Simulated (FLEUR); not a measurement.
## GdP: parallel and opposed starts

Aim: find out whether GdP carries moments, and which collinear order costs least.

Main program and level: FLEUR MaX-R8.1; PBE with U = 6 eV on Gd f; all-electron FLAPW, Dirac cores, scalar-relativistic bands.

### 1. The starting structure

It takes space group Fm-3m (No. 225, cubic). Conventional cell: a = 5.740 Å, b = 5.740 Å, c = 5.740 Å, α = 90.00°, β = 90.00°, γ = 90.00°. Nearest to Gd lie 6 P at 2.87 Å. Nearest to P lie 6 Gd at 2.87 Å. Farther neighbours are not listed.

Coordinates:

```
Gd P
1.0
     0.00000    2.86994    2.86994
     2.86994    0.00000    2.86994
     2.86994    2.86994    0.00000
Gd P
1 1
Direct
  0.00000 0.00000 0.00000
  0.50000 0.50000 0.50000
```

The cell comes from a database of computed structures and need not be the stable phase.

### 2. Start 1: ferro +

The parallel start is the test of whether parallel moments hold. A Hubbard U acts on the open shell, since semilocal functionals spread its electrons too much.

The file n_mmp_mat seeds the f occupations with whole cubic orbitals by Hund's first rule, so that the U acts from the first pass. inpgen writes inp.xml from crystal.txt; cutoffs, mixing, functional, smearing and local orbitals are then set in the file. The k list default-1 (kpts.xml, not shown) is a Γ-centred 10×10×10 mesh; where the ranks do not divide the number of points, some are split in two of half the weight.

inp.xml

```
<?xml version="1.0" encoding="UTF-8" standalone="no"?>
<fleurInput fleurInputVersion="0.39">
   <comment>
      GdP
   </comment>
   <calculationSetup>
      <cutoffs Kmax="3.6" Gmax="10.8" GmaxXC="10.8" numbands="0"/>
      <scfLoop itmax="120" minDistance="0.0001" maxIterBroyd="15" imix="Anderson" alpha="0.05" precondParam="0.0" spinf="2.0" sdNocoIR="T"/>
      <coreElectrons ctail="T" frcor="F" kcrel="0" coretail_lmax="0"/>
      <xcFunctional name="pbe" relativisticCorrections="F"/>
      <magnetism jspins="2"/>
      <soc l_soc="F" theta="0.0" phi="0.0" spav="F"/>
      <expertModes spex="0" secvar="F"/>
      <geometryOptimization l_f="F" forcealpha="1.0" forcemix="BFGS" epsdisp="0.00001" epsforce="0.00001"/>
      <ldaU l_linMix="F" mixParam="0.05" spinf="1.0"/>
   </calculationSetup>
   <cell>
      <bzIntegration valenceElectrons="23.0" mode="hist" fermiSmearingEnergy="0.00183747">
         <kPointListSelection listName="default-1"/>
         <xi:include xmlns:xi="http://www.w3.org/2001/XInclude" href="kpts.xml"> </xi:include>
      </bzIntegration>
      <xi:include xmlns:xi="http://www.w3.org/2001/XInclude" href="sym.xml"> </xi:include>
      <bulkLattice scale="1.0">
         <bravaisMatrix>
            <row-1>    0.0000000000000000     5.4233959069468174     5.4233959069468174</row-1>
            <row-2>    5.4233959069468174     0.0000000000000000     5.4233959069468174</row-2>
            <row-3>    5.4233959069468174     5.4233959069468174     0.0000000000000000</row-3>
         </bravaisMatrix>
      </bulkLattice>
   </cell>
   <atomSpecies>
      <species name="Gadolinium7.000" element="Gd" atomicNumber="64">
         <mtSphere radius="2.8" gridPoints="925" logIncrement="0.014"/>
         <atomicCutoffs lmax="10" lnonsphr="8"/>
         <electronConfig flipSpins="F">
            <coreConfig>(1s1/2) (2s1/2) (2p1/2) (2p3/2) (3s1/2) (3p1/2) (3p3/2) (4s1/2) (3d3/2) (3d5/2) (4p1/2) (4p3/2) (4d3/2) (4d5/2)</coreConfig>
            <valenceConfig>(5s1/2) (5p1/2) (5p3/2) (6s1/2) (4f5/2) (4f7/2) (5d3/2) (5d5/2)</valenceConfig>
            <stateOccupation state="(4f5/2)" spinUp="2.5" spinDown="0.5"/>
            <stateOccupation state="(4f7/2)" spinUp="4.0" spinDown="0.0"/>
            <stateOccupation state="(5d3/2)" spinUp="0.4" spinDown="0.0"/>
            <stateOccupation state="(5d5/2)" spinUp="0.6" spinDown="0.0"/>
         </electronConfig>
         <energyParameters s="6" p="6" d="5" f="4"/>
         <ldaU l="3" U="6.0" J="0.0" l_amf="F"/>
         <lo type="SCLO" l="0" n="5" eDeriv="0"/>
         <lo type="SCLO" l="1" n="5" eDeriv="0"/>
      </species>
      <species name="Phosphorous (P)" element="P" atomicNumber="15">
         <mtSphere radius="2.09" gridPoints="691" logIncrement="0.017"/>
         <atomicCutoffs lmax="8" lnonsphr="6"/>
         <electronConfig flipSpins="F">
            <coreConfig>(1s1/2) (2s1/2) (2p1/2) (2p3/2)</coreConfig>
            <valenceConfig>(3s1/2) (3p1/2) (3p3/2)</valenceConfig>
            <stateOccupation state="(3p1/2)" spinUp="0.500000" spinDown="0.500000"/>
            <stateOccupation state="(3p3/2)" spinUp="1.000000" spinDown="1.000000"/>
         </electronConfig>
         <energyParameters s="3" p="3" d="3" f="4"/>
      </species>
   </atomSpecies>
   <atomGroups>
      <atomGroup species="Gadolinium7.000">
         <relPos label="                   1">.0000000000 .0000000000 .0000000000</relPos>
         <force calculate="T" relaxXYZ="TTT"/>
      </atomGroup>
      <atomGroup species="Phosphorous (P)">
         <relPos label="                   2">1.000/2.000 1.000/2.000 1.000/2.000</relPos>
         <force calculate="T" relaxXYZ="TTT"/>
      </atomGroup>
   </atomGroups>
   <output dos="F" band="F" slice="F">
      <bandDOS minEnergy="-.5*Htr" maxEnergy="0.5*Htr" sigma="0.015" storeEVData="T"/>
      <plotting iplot="0" polar="F">
         <plot TwoD="T" vec1="  1.0  0.0  0.0" vec2="  0.0  1.0  0.0" vec3="  0.0  0.0  1.0" zero="  0.0  0.0  0.0" file="plot"/>
      </plotting>
      <moessbauerParams electricFieldGradient="F" isomerShift="F" coreHyperfine="F" valenceHyperfine="F"/>
   </output>
</fleurInput>
```

crystal.txt

```
GdP
&input film=F cartesian=F /
0.00000000000  2.86993751970  2.86993751970
2.86993751970  0.00000000000  2.86993751970
2.86993751970  2.86993751970  0.00000000000
1.8897261246
1.0 1.0 1.0

2
64 0.00000000000  0.00000000000  0.00000000000 : 7.000
15 0.50000000000  0.50000000000  0.50000000000

&kpt div1=10 div2=10 div3=10 gamma=T /
```

Run with:

```console
$ OMP_NUM_THREADS=1 inpgen -f crystal.txt > inpgen.log  # inp.xml is then edited as shown
$ OMP_NUM_THREADS=1 mpirun -n 4 fleur_MPI > fleur.log
```

What it wrote:

```text
Welcome to FLEUR        (www.flapw.de)
      MaX-Release 8.1          (www.max-centre.eu)

 ========== k-point set info ==========
 Selected k-point list: default-1
 k-point list type: mesh
 0 x 0 x 0
 Number of k points: 48

 ------------Calculation Setup---------------------------
 Number of MPI-tasks      :            4
 Number of PE/node        :            4
 Number of OMP-threads    :            1
 k-points in parallel     :            4
 pe's per k-point         :            1
 No of k-point loops      :           12
 Eigenvalue solver        :       lapack
 Number of basis functions:          277
 Approximate size of matrices (H+S) per k-point:         0.001 GB
 --------------------------------------------------------
 Iteration:     1   Distance:      22.65869471 me/bohr^3
 Iteration:     2   Distance:      21.72588197 me/bohr^3
 Iteration:     3   Distance:       7.90693628 me/bohr^3
 Iteration:     4   Distance:       4.64675693 me/bohr^3
 Iteration:     5   Distance:       1.63502402 me/bohr^3
 Iteration:     6   Distance:       0.27815922 me/bohr^3
 Iteration:     7   Distance:       0.24090502 me/bohr^3
 Iteration:     8   Distance:       0.07036803 me/bohr^3
 Iteration:     9   Distance:       0.04584322 me/bohr^3
 Iteration:    10   Distance:       0.01262786 me/bohr^3
 Iteration:    11   Distance:       0.00655558 me/bohr^3
 Iteration:    12   Distance:       0.00310721 me/bohr^3
 Iteration:    13   Distance:       0.00053297 me/bohr^3
 Iteration:    14   Distance:       0.00074481 me/bohr^3
 Iteration:    15   Distance:       0.00008496 me/bohr^3

 ********************************************************************
 Run finished successfully
 Stop message:
   all done
 ********************************************************************

--- out.xml (last complete iteration) ---
<iteration numberForCurrentRun="   15" overallNumber="   15">
         [... left out ...]
         <bandgap value="0.0000000000" units="eV"/>
         <sumValenceSingleParticleEnergies value="-4.2581947529" units="Htr"/>
         <FermiEnergy value="0.2839784996" units="Htr"/>
         <valenceDensity>
            <mtCharges spin="1">
               <mtCharge atomType="1" total="11.5262992" s="1.0767420" p="3.0071737" d="0.4602180" f="6.9780752"/>
               <mtCharge atomType="2" total="1.4986267" s="0.5862700" p="0.8996715" d="0.0114303" f="0.0010131"/>
            </mtCharges>
            <mtCharges spin="2">
               <mtCharge atomType="1" total="4.4765943" s="1.0697517" p="2.9871287" d="0.3732589" f="0.0420376"/>
               <mtCharge atomType="2" total="1.5724392" s="0.5947551" p="0.9675712" d="0.0091250" f="0.0008088"/>
            </mtCharges>
            <spinDependentCharge spin="1" total="15.0011330" interstitial="1.9762071" mtSpheres="13.0249260"/>
            <spinDependentCharge spin="2" total="7.9988670" interstitial="1.9498334" mtSpheres="6.0490336"/>
            <totalCharge value="23.0000000000"/>
         </valenceDensity>
         [... left out ...]
         <allElectronCharges>
            <spinDependentCharge spin="1" total="43.0011330" interstitial="1.9765082" mtSpheres="41.0246248"/>
            <spinDependentCharge spin="2" total="35.9988670" interstitial="1.9501370" mtSpheres="34.0487300"/>
            <totalCharge value="78.9999999855"/>
         </allElectronCharges>
         <magneticMomentsInMTSpheres units="muBohr">
            <globalMagMoment atomType="1" vec="0.00000   0.00000   7.04971"/>
            <localMagMoment atomType="1" vec="0.00000   0.00000   7.04971"/>
            <globalMagMoment atomType="2" vec="0.00000   0.00000  -0.07381"/>
            <localMagMoment atomType="2" vec="0.00000   0.00000  -0.07381"/>
         </magneticMomentsInMTSpheres>
         <moessbauerParams unitsHFF="kG" unitsIS="e/bohr^3" unitsEFG="Htr/bohr^2">
         </moessbauerParams>
         <totalEnergy value="   -11622.7701627067" units="Htr">
            <sumOfEigenvalues value="    -7132.3899889473">
               <coreElectrons value="-7128.1317941944"/>
               <valenceElectrons value="-4.2581947529"/>
            </sumOfEigenvalues>
            <densityCoulombPotentialIntegral value="-19419.9308649870"/>
            <densityEffectivePotentialIntegral value="-19777.2964563216"/>
            <chargeDenXCDenIntegral value="-273.6653813499"/>
            <FockExchangeEnergyValence value="0.0000000000"/>
            <FockExchangeEnergyCore value="0.0000000000"/>
            <atomTypeDependentContributions atomType="1">
               <electronNucleiInteractionDifferentMTs value="13842.0837413897"/>
               <MadelungTerm value="-30.8323662323"/>
            </atomTypeDependentContributions>
            <atomTypeDependentContributions atomType="2">
               <electronNucleiInteractionDifferentMTs value="403.4059855548"/>
               <MadelungTerm value="-8.4906722825"/>
            </atomTypeDependentContributions>
            <dftUCorrection value="-0.7669492217"/>
            <tkbTimesEntropy value="0.0000636598"/>
            <freeEnergy value="-11622.7702263666"/>
            <extrapolationTo0K value="-11622.7701945366"/>
         </totalEnergy>
         <ldaUDensityMatrix>
            <densityMatrixFor spin="1" atomType="1" uIndex="1" l="3" U="6.00000000" J="0.00000000">
               (+0.99739,+0.00000) (+0.00000,+0.00000) (+0.00000,+0.00000) (+0.00000,+0.00000) (+0.00101,+0.00000) (+0.00000,+0.00000) (+0.00000,+0.00000)
               (+0.00000,+0.00000) (+0.99568,+0.00000) (+0.00000,+0.00000) (+0.00000,+0.00000) (+0.00000,+0.00000) (+0.00042,+0.00000) (+0.00000,+0.00000)
               (+0.00000,+0.00000) (+0.00000,+0.00000) (+0.99688,+0.00000) (+0.00000,+0.00000) (+0.00000,+0.00000) (+0.00000,+0.00000) (+0.00101,+0.00000)
               (+0.00000,+0.00000) (+0.00000,+0.00000) (+0.00000,+0.00000) (+0.99817,+0.00000) (+0.00000,+0.00000) (+0.00000,+0.00000) (+0.00000,+0.00000)
               (+0.00101,+0.00000) (+0.00000,+0.00000) (+0.00000,+0.00000) (+0.00000,+0.00000) (+0.99688,+0.00000) (+0.00000,+0.00000) (+0.00000,+0.00000)
               (+0.00000,+0.00000) (+0.00042,+0.00000) (+0.00000,+0.00000) (+0.00000,+0.00000) (+0.00000,+0.00000) (+0.99568,+0.00000) (+0.00000,+0.00000)
               (+0.00000,+0.00000) (+0.00000,+0.00000) (+0.00101,+0.00000) (+0.00000,+0.00000) (+0.00000,+0.00000) (+0.00000,+0.00000) (+0.99739,+0.00000)
            </densityMatrixFor>
            <densityMatrixFor spin="2" atomType="1" uIndex="1" l="3" U="6.00000000" J="0.00000000">
               (+0.00776,+0.00000) (+0.00000,+0.00000) (+0.00000,+0.00000) (+0.00000,+0.00000) (+0.00325,+0.00000) (+0.00000,+0.00000) (+0.00000,+0.00000)
               (+0.00000,+0.00000) (+0.00203,+0.00000) (+0.00000,+0.00000) (+0.00000,+0.00000) (+0.00000,+0.00000) (+0.00155,+0.00000) (+0.00000,+0.00000)
               (+0.00000,+0.00000) (+0.00000,+0.00000) (+0.00609,+0.00000) (+0.00000,+0.00000) (+0.00000,+0.00000) (+0.00000,+0.00000) (+0.00325,+0.00000)
               (+0.00000,+0.00000) (+0.00000,+0.00000) (+0.00000,+0.00000) (+0.01028,+0.00000) (+0.00000,+0.00000) (+0.00000,+0.00000) (+0.00000,+0.00000)
               (+0.00325,+0.00000) (+0.00000,+0.00000) (+0.00000,+0.00000) (+0.00000,+0.00000) (+0.00609,+0.00000) (+0.00000,+0.00000) (+0.00000,+0.00000)
               (+0.00000,+0.00000) (+0.00155,+0.00000) (+0.00000,+0.00000) (+0.00000,+0.00000) (+0.00000,+0.00000) (+0.00203,+0.00000) (+0.00000,+0.00000)
               (+0.00000,+0.00000) (+0.00000,+0.00000) (+0.00325,+0.00000) (+0.00000,+0.00000) (+0.00000,+0.00000) (+0.00000,+0.00000) (+0.00776,+0.00000)
            </densityMatrixFor>
         </ldaUDensityMatrix>
         <ldaUDensityMatrixConvergence>
            <distance spin="1" distance="0.000000"/>
            <distance spin="2" distance="0.000001"/>
         </ldaUDensityMatrixConvergence>
         <densityConvergence units="me/bohr^3">
            <chargeDensity spin="1" distance="0.0000519764"/>
            <chargeDensity spin="2" distance="0.0000480986"/>
            <overallChargeDensity distance="0.0000849601"/>
            <spinDensity distance="0.0000530267"/>
         </densityConvergence>
      </iteration>
```

The job ended after 20 s (4 MPI ranks of Intel Xeon Platinum 8259CL at 2.50GHz (Skylake/Cascade Lake), shared host; peak memory 0.26 GiB; 78 s of CPU time).

This step gave:

| Quantity | Value |
| --- | --- |
| free energy | -316271.6899 eV |
| program's band gap on this mesh (in a metal only a level spacing) | 0 eV |
| magnetization | 7.002 μB |
| final state | ferromagnetic, with opposed induced moments |
| largest moment | 7.050 μB |

After 15 cycles the largest moment stands at 7.05 μB.

[end of part 1 of 3]

[Logs and program files are shortened in this print: banners, set-up blocks, solver, clock and traceback lines can be left out without a mark of their own.]

[Logs are printed without paths, hosts, clocks, repeated set-up lines and the standing remarks that a program may print on its own settings, such as how far it seeks lower states.]

[Hosts, paths, dates, database ids (printed as entryN), source tags and the programs' standing remarks are cut or masked in the printed files.]

[Where a cell is said to come from a database of computed structures, the database is the Materials Project.]
